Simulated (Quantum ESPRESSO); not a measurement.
# SiC (Moissanite 3C): what a setting does to the phonons, part 2 of 4

Wanted: convergence of the phonon frequencies of SiC (Moissanite 3C).

Quantum ESPRESSO 7.5; DFT LDA, scalar-relativistic, plane waves, PseudoDojo norm-conserving pseudopotentials.

So far. Step 2 (A probe with smearing): A gap of 1.3 eV opens on this mesh, so the crystal is taken as an insulator; the start stands at -5.0 GPa. Step 4 (Self-consistent run for the response): The cell stands at -0.070 GPa, close enough for phonons. The relaxed cell has a = 4.326 Å (conventional setting).

**5. Zone-centre response**

At q = 0 one unit cell holds all displacements; symmetry groups them into irreducible representations that are solved one by one. The response to a field gives ε∞ and the Born charges, which polar modes need.

Input file ph.in:

```
phonons
 &inputph
    prefix='x',
    outdir='./tmp',
    fildyn='g.dyn',
    tr2_ph=1.0d-18,
    epsil=.true.,
 /
0.000000000000 0.000000000000 0.000000000000
```

The run is started by

```console
$ OMP_NUM_THREADS=1 mpirun -n 4 ph.x -nk 4 -in ph.in > ph.out
```

Output:

```text
[banners, grids, parts of the stress and lines that vanish by symmetry left out]
[banner, memory and clock lines left out]
Program PHONON v.7.5

     ./tmp/x.save/

     IMPORTANT: XC functional enforced from input :
     Exchange-correlation= PW
                           (   1   4   0   0   0   0   0)
     Any further DFT definition will be discarded
     Please, verify this is what you really want

     G-vector sticks info

     Reading collected, re-writing distributed wavefunctions in ./tmp/

     Number and degeneracy of irreps per q-point
       N         xq(1)         xq(2)         xq(3)   N irreps
       1   0.000000000   0.000000000   0.000000000       2
        3   3

     Calculation of q =    0.0000000   0.0000000   0.0000000

     phonons

     bravais-lattice index     =            2
     lattice parameter (alat)  =       8.1742  a.u.
     unit-cell volume          =     136.5437 (a.u.)^3
     number of atoms/cell      =            2
     number of atomic types    =            2
     kinetic-energy cut-off    =      82.0000  Ry
     charge density cut-off    =     328.0000  Ry
     convergence threshold     =      1.0E-18
     beta                      =       0.7000
     number of iterations used =            4
     Exchange-correlation= PW
                           (   1   4   0   0   0   0   0)

     celldm(1)=    8.17417  celldm(2)=    0.00000  celldm(3)=    0.00000
     celldm(4)=    0.00000  celldm(5)=    0.00000  celldm(6)=    0.00000

     crystal axes: (cart. coord. in units of alat)
               a(1) = ( -0.5000  0.0000  0.5000 )
               a(2) = (  0.0000  0.5000  0.5000 )
               a(3) = ( -0.5000  0.5000  0.0000 )

     reciprocal axes: (cart. coord. in units 2 pi/alat)
               b(1) = ( -1.0000 -1.0000  1.0000 )
               b(2) = (  1.0000  1.0000  1.0000 )
               b(3) = ( -1.0000  1.0000 -1.0000 )

     Atoms inside the unit cell:

     Cartesian axes

     site n.  atom      mass           positions (alat units)
        1  Si     28.0850   tau(    1) = (    0.00000    0.00000    0.00000  )
        2  C      12.0110   tau(    2) = (   -0.25000    0.25000    0.25000  )

     Computing dynamical matrix for
                    q = (   0.0000000   0.0000000   0.0000000 )

     25 Sym.Ops. (with q -> -q+G )

     G cutoff =  555.1392  (  13731 G-vectors)     FFT grid: ( 36, 36, 36)
     number of k points=    72
                       cart. coord. in units 2pi/alat
        k(    1) = (   0.0000000   0.0000000   0.0000000), wk =   0.0011574
        k(    2) = (  -0.0833333   0.0833333  -0.0833333), wk =   0.0092593
        k(    3) = (  -0.1666667   0.1666667  -0.1666667), wk =   0.0092593
        [... further k-points left out ...]

     PseudoPot. # 1 for Si read from file:
     ./pseudo/Si.upf
     Pseudo is Norm-conserving + core correction, Zval =  4.0
     Using radial grid of 1510 points,  6 beta functions with:
                l(1) =   0
                l(2) =   0
                l(3) =   1
                l(4) =   1
                l(5) =   2
                l(6) =   2

     PseudoPot. # 2 for C  read from file:
     ./pseudo/C.upf
     Pseudo is Norm-conserving + core correction, Zval =  4.0
     Using radial grid of 1234 points,  4 beta functions with:
                l(1) =   0
                l(2) =   0
                l(3) =   1
                l(4) =   1

     Mode symmetry, T_d (-43m)  point group:

     Electric field:
     Dielectric constant
     Born effective charges as d Force / d E

     Atomic displacements:
     There are    2 irreducible representations

     Representation     1      3 modes -  To be done

     Representation     2      3 modes -  To be done

     Alpha used in Ewald sum =   2.8000

     Electric Fields Calculation

      iter #   1   av.it.:   6.5
      thresh= 1.000E-02 alpha_mix =  0.700 |ddv_scf|^2 =  3.851E-08

      iter #   2   av.it.:  11.5
      thresh= 1.962E-05 alpha_mix =  0.700 |ddv_scf|^2 =  3.861E-10

      iter #   3   av.it.:  11.8
      thresh= 1.965E-06 alpha_mix =  0.700 |ddv_scf|^2 =  2.036E-11

      iter #   4   av.it.:  11.9
      thresh= 4.512E-07 alpha_mix =  0.700 |ddv_scf|^2 =  1.385E-13

      iter #   5   av.it.:  11.2
      thresh= 3.722E-08 alpha_mix =  0.700 |ddv_scf|^2 =  1.941E-15

      iter #   6   av.it.:  11.0
      thresh= 4.406E-09 alpha_mix =  0.700 |ddv_scf|^2 =  3.082E-17

      iter #   7   av.it.:  11.7
      thresh= 5.552E-10 alpha_mix =  0.700 |ddv_scf|^2 =  8.121E-21

     End of electric fields calculation

          Dielectric constant in cartesian axis

          (       6.878982006      -0.000000000       0.000000000 )
          (       0.000000000       6.878982006       0.000000000 )
          (      -0.000000000       0.000000000       6.878982006 )

          Effective charges (d Force / dE) in cartesian axis without acoustic sum rule applied (asr)

           atom    1  Si    Mean Z*:        2.72193
      Ex  (        2.72193       -0.00000       -0.00000 )
      Ey  (       -0.00000        2.72193        0.00000 )
      Ez  (       -0.00000        0.00000        2.72193 )
           atom    2  C     Mean Z*:       -2.72339
      Ex  (       -2.72339        0.00000        0.00000 )
      Ey  (        0.00000       -2.72339        0.00000 )
      Ez  (        0.00000        0.00000       -2.72339 )

          Effective charges Sum: Mean:       -0.00146
             -0.00146       -0.00000        0.00000
              0.00000       -0.00146        0.00000
              0.00000        0.00000       -0.00146

          Effective charges (d Force / dE) in cartesian axis with asr applied:
           atom    1  Si    Mean Z*:        2.72266
      E*x (        2.72266       -0.00000       -0.00000 )
      E*y (       -0.00000        2.72266       -0.00000 )
      E*z (       -0.00000       -0.00000        2.72266 )
           atom    2  C     Mean Z*:       -2.72266
      E*x (       -2.72266        0.00000        0.00000 )
      E*y (        0.00000       -2.72266        0.00000 )
      E*z (        0.00000        0.00000       -2.72266 )

     Representation #   1 modes #   1   2   3

     Self-consistent Calculation

      iter #   1   av.it.:   7.2
      thresh= 1.000E-02 alpha_mix =  0.700 |ddv_scf|^2 =  2.144E-07

      iter #   2   av.it.:  11.8
      thresh= 4.630E-05 alpha_mix =  0.700 |ddv_scf|^2 =  2.191E-09

      iter #   3   av.it.:  11.9
      thresh= 4.680E-06 alpha_mix =  0.700 |ddv_scf|^2 =  4.775E-11

      iter #   4   av.it.:  11.9
      thresh= 6.910E-07 alpha_mix =  0.700 |ddv_scf|^2 =  2.478E-13

      iter #   5   av.it.:  11.5
      thresh= 4.977E-08 alpha_mix =  0.700 |ddv_scf|^2 =  4.995E-15

      iter #   6   av.it.:  11.7
      thresh= 7.067E-09 alpha_mix =  0.700 |ddv_scf|^2 =  2.739E-17

      iter #   7   av.it.:  11.6
      thresh= 5.233E-10 alpha_mix =  0.700 |ddv_scf|^2 =  1.740E-19

     End of self-consistent calculation

     Convergence has been achieved

     Representation #   2 modes #   4   5   6

     Self-consistent Calculation

      iter #   1   av.it.:   5.9
      thresh= 1.000E-02 alpha_mix =  0.700 |ddv_scf|^2 =  6.231E-09

      iter #   2   av.it.:  11.8
      thresh= 7.894E-06 alpha_mix =  0.700 |ddv_scf|^2 =  2.878E-10

      iter #   3   av.it.:  11.7
      thresh= 1.696E-06 alpha_mix =  0.700 |ddv_scf|^2 =  1.035E-11

      iter #   4   av.it.:  11.9
      thresh= 3.218E-07 alpha_mix =  0.700 |ddv_scf|^2 =  6.751E-14

      iter #   5   av.it.:  11.9
      thresh= 2.598E-08 alpha_mix =  0.700 |ddv_scf|^2 =  1.743E-15

      iter #   6   av.it.:  12.2
      thresh= 4.175E-09 alpha_mix =  0.700 |ddv_scf|^2 =  5.125E-18

      iter #   7   av.it.:  11.8
      thresh= 2.264E-10 alpha_mix =  0.700 |ddv_scf|^2 =  1.621E-19

     End of self-consistent calculation

     Convergence has been achieved

     Number of q in the star =    1
     List of q in the star:
          1   0.000000000   0.000000000   0.000000000

          Dielectric constant in cartesian axis

          (       6.878982006      -0.000000000       0.000000000 )
          (       0.000000000       6.878982006       0.000000000 )
          (      -0.000000000       0.000000000       6.878982006 )

          Effective charges (d Force / dE) in cartesian axis without acoustic sum rule applied (asr)

           atom    1  Si    Mean Z*:        2.72193
      Ex  (        2.72193       -0.00000       -0.00000 )
      Ey  (       -0.00000        2.72193        0.00000 )
      Ez  (       -0.00000        0.00000        2.72193 )
           atom    2  C     Mean Z*:       -2.72339
      Ex  (       -2.72339        0.00000        0.00000 )
      Ey  (        0.00000       -2.72339        0.00000 )
      Ez  (        0.00000        0.00000       -2.72339 )

          Effective charges Sum: Mean:       -0.00146
             -0.00146       -0.00000        0.00000
              0.00000       -0.00146        0.00000
              0.00000        0.00000       -0.00146

          Effective charges (d Force / dE) in cartesian axis with asr applied:
           atom    1  Si    Mean Z*:        2.72266
      E*x (        2.72266       -0.00000       -0.00000 )
      E*y (       -0.00000        2.72266       -0.00000 )
      E*z (       -0.00000       -0.00000        2.72266 )
           atom    2  C     Mean Z*:       -2.72266
      E*x (       -2.72266        0.00000        0.00000 )
      E*y (        0.00000       -2.72266        0.00000 )
      E*z (        0.00000        0.00000       -2.72266 )

     Diagonalizing the dynamical matrix

     q = (    0.000000000   0.000000000   0.000000000 )

 **************************************************************************
     freq (    1) =       0.019817 [THz] =       0.661027 [cm-1]
     freq (    2) =       0.019817 [THz] =       0.661027 [cm-1]
     freq (    3) =       0.019817 [THz] =       0.661027 [cm-1]
     freq (    4) =      23.926772 [THz] =     798.111197 [cm-1]
     freq (    5) =      23.926772 [THz] =     798.111197 [cm-1]
     freq (    6) =      23.926772 [THz] =     798.111197 [cm-1]
 **************************************************************************

     Mode symmetry, T_d (-43m)  point group:

     freq (   1-   3) =          0.7  [cm-1]   --> T_2  G_15 P_4   I+R
     freq (   4-   6) =        798.1  [cm-1]   --> T_2  G_15 P_4   I+R
```

Run time: 38 s. Hardware: 4 MPI ranks of AMD EPYC 7B13 (Zen 3), shared host.

Read from the output:

* miss of the charge sum rule: 0.001460 e
* largest acoustic frequency at the zone centre before the sum rule: 0.66 cm⁻¹
* highest optical zone-centre mode (no LO-TO term): 798.1 cm⁻¹
* lowest optical zone-centre mode: 798.1 cm⁻¹
* mean high-frequency dielectric constant: 6.879
* largest Born charge in size (third of the trace): 2.723 e

Born charge (rows field, columns displacement), before the sum rule (e), principal values of the symmetric part by kind of site:

| atom | atoms with these values | low | middle | high | mean |
| --- | --- | --- | --- | --- | --- |
| Si1 | 1 | 2.72 | 2.72 | 2.72 | 2.72 |
| C2 | 1 | -2.72 | -2.72 | -2.72 | -2.72 |

In full for Si1:

```
2.72 0.00 0.00
0.00 2.72 0.00
0.00 0.00 2.72
```

High-frequency dielectric tensor:

```
6.88 0.00 0.00
0.00 6.88 0.00
0.00 0.00 6.88
```

The acoustic modes at Γ come out as far as 0.7 cm⁻¹ from zero, where they should vanish, a small numerical error; the Born charges miss their sum rule by 0.0015 e, which is good.

**6. Zone-centre analysis**

A rigid shift of the crystal must cost nothing, but grids and finite bases break this; the acoustic sum rule is imposed before the matrix is diagonalised again. With Born charges the intensities follow, and the static dielectric tensor.

Input file dynmat.in:

```
 &input
    fildyn='g.dyn',
    asr='simple',
    fileig='dynmat.eig',
    lperm=.true.,
 /
```

The run is started by

```console
$ dynmat.x -in dynmat.in > dynmat.out
```

Output:

```text
[banner, memory and clock lines left out]
Program DYNMAT v.7.5

     Reading Dynamical Matrix from file g.dyn
     ...Force constants read
     ...epsilon and Z* read
     A direction for q was not specified:TO-LO splitting will be absent

     Polarizability (A^3 units)
     multiply by 0.337877 for Clausius-Mossotti correction
         9.466018    0.000000   -0.000000
        -0.000000    9.466018    0.000000
         0.000000    0.000000    9.466018

     IR activities are in (D/A)^2/amu units

# mode   [cm-1]    [THz]      IR
    1      0.00    0.0000    0.0000
    2      0.00    0.0000    0.0000
    3      0.00    0.0000    0.0000
    4    798.11   23.9267   20.3284
    5    798.11   23.9267   20.3284
    6    798.11   23.9267   20.3284

Electronic dielectric permittivity tensor (relative, adimensional)
         6.878982    0.000000   -0.000000
        -0.000000    6.878982    0.000000
         0.000000    0.000000    6.878982

 ... with zone-center polar mode contributions
        10.242986    0.000000    0.000000
         0.000000   10.242986    0.000000
         0.000000    0.000000   10.242986
```

It took 0.63 s on 1 thread.

Read from the output:

- mean static dielectric constant: 10.24

Unit eigenvectors of the mass-weighted matrix after the sum rule; no LO-TO term. The modes at Γ (shares of kinetic energy by element, %):

| mode | frequency (cm⁻¹) | symmetry | Si % | C % |
| --- | --- | --- | --- | --- |
| 1 | 0.0 | acoustic | 70 | 30 |
| 2 | 0.0 | acoustic | 70 | 30 |
| 3 | 0.0 | acoustic | 70 | 30 |
| 4 | 798.1 | T2 | 30 | 70 |
| 5 | 798.1 | T2 | 30 | 70 |
| 6 | 798.1 | T2 | 30 | 70 |

Displacements in mode 4 (798.1 cm⁻¹), the largest set to 1:
```
Si1  0.00 -0.43  0.00
C2   0.00  1.00  0.00
```

Degenerate modes summed, no LO-TO term. Lines of the infrared spectrum (strongest = 100):

| position (cm⁻¹) | lines merged | label | IR intensity, relative |
| --- | --- | --- | --- |
| 798 | 3 | T2 | 100 |

Static dielectric tensor (ions relaxed, fixed cell):

```
10.24  0.00  0.00
 0.00 10.24  0.00
 0.00  0.00 10.24
```

The rule moves no optical mode by more than 0.1 cm⁻¹.

**7. The LO-TO splitting (1 0 0)**

A longitudinal polar mode sets up a macroscopic field that stiffens it; the term hangs on the direction from which q goes to zero.

Input file dynmat.in:

```
 &input
    fildyn='g.dyn',
    asr='simple',
    fileig='dynmat.eig',
    q(1)=1.0,
    q(2)=0.0,
    q(3)=0.0,
 /
```

The run is started by

```console
$ dynmat.x -in dynmat.in > dynmat.out
```

Output:

```text
[banner, memory and clock lines left out]
Program DYNMAT v.7.5

     Reading Dynamical Matrix from file g.dyn
     ...Force constants read
     ...epsilon and Z* read

     Polarizability (A^3 units)
     multiply by 0.337877 for Clausius-Mossotti correction
         9.466018    0.000000   -0.000000
        -0.000000    9.466018    0.000000
         0.000000    0.000000    9.466018

     IR activities are in (D/A)^2/amu units

# mode   [cm-1]    [THz]      IR
    1     -0.00   -0.0000    0.0000
    2      0.00    0.0000    0.0000
    3      0.00    0.0000    0.0000
    4    798.11   23.9267   20.3284
    5    798.11   23.9267   20.3284
    6    973.90   29.1968   20.3284
```

It took 0.69 s on 1 thread.

Read from the output:

```yaml
highest_mode_moved_by_the_lo_to_term: 973.9 cm⁻¹
```

Zone-centre frequencies as printed; negative means imaginary. Modes:

| mode | frequency (cm⁻¹) |
| --- | --- |
| 1 | 0 |
| 2 | 0 |
| 3 | 0 |
| 4 | 798.1 |
| 5 | 798.1 |
| 6 | 973.9 |

The field moves one mode, from 798 to 974 cm⁻¹; the others stay.

**8. Self-consistent run for the response, k mesh 2×2×2**

The response is a sum over the zone, so the k mesh is scanned at a fixed cell.

Input file scf.in:

```
 &control
    calculation='scf',
    prefix='x',
    outdir='./tmp',
    pseudo_dir='./pseudo',
    tprnfor=.true.,
    tstress=.true.,
 /
 &system
    ibrav=2,
    celldm(1)=8.17417412,
    nat=2,
    ntyp=2,
    ecutwfc=82.0,
    occupations='fixed',
    nbnd=6,
 /
 &electrons
    conv_thr=1.0d-12,
    mixing_beta=0.7,
    electron_maxstep=100,
 /
ATOMIC_SPECIES
 Si     28.0850  Si.upf
 C      12.0110  C.upf
ATOMIC_POSITIONS crystal
 Si     0.000000000   0.000000000   0.000000000
 C      0.250000000   0.250000000   0.250000000
K_POINTS automatic
 2 2 2 0 0 0
```

The run is started by

```console
$ OMP_NUM_THREADS=1 mpirun -n 4 pw.x -nk 2 -in scf.in > scf.out
```

Output:

```text
[banners, grids, parts of the stress and lines that vanish by symmetry left out]
[banner, memory and clock lines left out]
Program PWSCF v.7.5

[...]
kinetic-energy cutoff     =      82.0000  Ry
     charge density cutoff     =     328.0000  Ry
     scf convergence threshold =      1.0E-12
[...]
Exchange-correlation= SLA  PW   NOGX NOGC
                           (   1   4   0   0   0   0   0)
[...]
24 Sym. Ops. (no inversion) found
[...]
number of k points=     3
[...]
End of self-consistent calculation
[...]
highest occupied, lowest unoccupied level (ev):    10.0796   10.8803
!    total energy              =     -20.44752523 Ry
[...]
convergence has been achieved in  15 iterations
[...]
atom    1 type  1   force =     0.00000000    0.00000000    0.00000000
     atom    2 type  2   force =     0.00000000    0.00000000    0.00000000
     Total force =     0.000000     Total SCF correction =     0.000000
[...]
total   stress  (Ry/bohr**3)                   (kbar)     P=       86.42
[...]
XML data file, charge density, pseudopotentials, collected wavefunctions
```

The job ended after 1.6 s (4 MPI ranks).

**9. Zone-centre response, k mesh 2×2×2**

It starts from a fresh copy of the ground state of step 8.

ph.in, as its differences from that of step 5:

```diff
@@ -4,3 +4,3 @@
     outdir='./tmp',
-    fildyn='g.dyn',
+    fildyn='s.dyn',
     tr2_ph=1.0d-18,
```

The run is started by

```console
$ OMP_NUM_THREADS=1 mpirun -n 4 ph.x -nk 2 -in ph.in > ph.out
```

Output:

```text
[banners, grids, parts of the stress and lines that vanish by symmetry left out]
[banner, memory and clock lines left out]
Program PHONON v.7.5

[...]
Exchange-correlation= PW
                           (   1   4   0   0   0   0   0)
[...]
kinetic-energy cut-off    =      82.0000  Ry
     charge density cut-off    =     328.0000  Ry
     convergence threshold     =      1.0E-18
[...]
Exchange-correlation= PW
                           (   1   4   0   0   0   0   0)
[...]
q = (   0.0000000   0.0000000   0.0000000 )
     25 Sym.Ops. (with q -> -q+G )
     G cutoff =  555.1392  (   6866 G-vectors)     FFT grid: ( 36, 36, 36)
     number of k points=     3
[...]
Mode symmetry, T_d (-43m)  point group:
[...]
Dielectric constant
[...]
End of electric fields calculation
          Dielectric constant in cartesian axis
          (      20.449819402       0.000000000       0.000000000 )
[...]
Ey  (       -0.00000        1.11044       -0.00000 )
      Ez  (        0.00000       -0.00000        1.11044 )
           atom    2  C     Mean Z*:       -7.45946
      Ex  (       -7.45946       -0.00000        0.00000 )
      Ey  (       -0.00000       -7.45946       -0.00000 )
      Ez  (        0.00000        0.00000       -7.45946 )
          Effective charges Sum: Mean:       -6.34902
[...]
Effective charges (d Force / dE) in cartesian axis with asr applied:
           atom    1  Si    Mean Z*:        4.28495
[...]
atom    2  C     Mean Z*:       -4.28495
[...]
q = (    0.000000000   0.000000000   0.000000000 )
[...]
freq (    1) =      -0.026459 [THz] =      -0.882589 [cm-1]
     freq (    2) =      -0.026459 [THz] =      -0.882589 [cm-1]
     freq (    3) =      -0.026459 [THz] =      -0.882589 [cm-1]
     freq (    4) =      24.365323 [THz] =     812.739707 [cm-1]
     freq (    5) =      24.365323 [THz] =     812.739707 [cm-1]
     freq (    6) =      24.365323 [THz] =     812.739707 [cm-1]
[...]
Mode symmetry, T_d (-43m)  point group:
     freq (   1-   3) =         -0.9  [cm-1]   --> T_2  G_15 P_4   I+R
     freq (   4-   6) =        812.7  [cm-1]   --> T_2  G_15 P_4   I+R
```

Run time: 5.8 s. Hardware: 4 MPI ranks; 22 s of CPU time.

**10. Ground state, k mesh 3×3×3**

scf.in, as its differences from that of step 8:

```diff
@@ -29,2 +29,2 @@
 K_POINTS automatic
- 2 2 2 0 0 0
+ 3 3 3 0 0 0
```

The run is started by

```console
$ OMP_NUM_THREADS=1 mpirun -n 4 pw.x -nk 4 -in scf.in > scf.out
```

Output:

```text
[banners, grids, parts of the stress and lines that vanish by symmetry left out]
[banner, memory and clock lines left out]
Program PWSCF v.7.5

[...]
kinetic-energy cutoff     =      82.0000  Ry
     charge density cutoff     =     328.0000  Ry
     scf convergence threshold =      1.0E-12
[...]
Exchange-correlation= SLA  PW   NOGX NOGC
                           (   1   4   0   0   0   0   0)
[...]
24 Sym. Ops. (no inversion) found
[...]
number of k points=     4
[...]
End of self-consistent calculation
[...]
highest occupied, lowest unoccupied level (ev):     9.7045   12.1495
!    total energy              =     -20.59616947 Ry
[...]
convergence has been achieved in  21 iterations
[...]
atom    1 type  1   force =     0.00000000    0.00000000    0.00000000
     atom    2 type  2   force =     0.00000000    0.00000000    0.00000000
     Total force =     0.000000     Total SCF correction =     0.000000
[...]
total   stress  (Ry/bohr**3)                   (kbar)     P=       15.28
[...]
XML data file, charge density, pseudopotentials, collected wavefunctions
```

Elapsed: 2.1 s, on 4 MPI ranks; 7.4 s of CPU time.

(Continued in part 3 of 4.)

[Host names and launcher messages were left out of these logs when they were recorded.]

[Logs are printed without paths, hosts, clocks, repeated set-up lines and the standing remarks that a program may print on its own settings, such as how far it seeks lower states.]

[Hosts, paths, dates, database ids (printed as entryN), source tags and the programs' standing remarks are cut or masked in the printed files.]
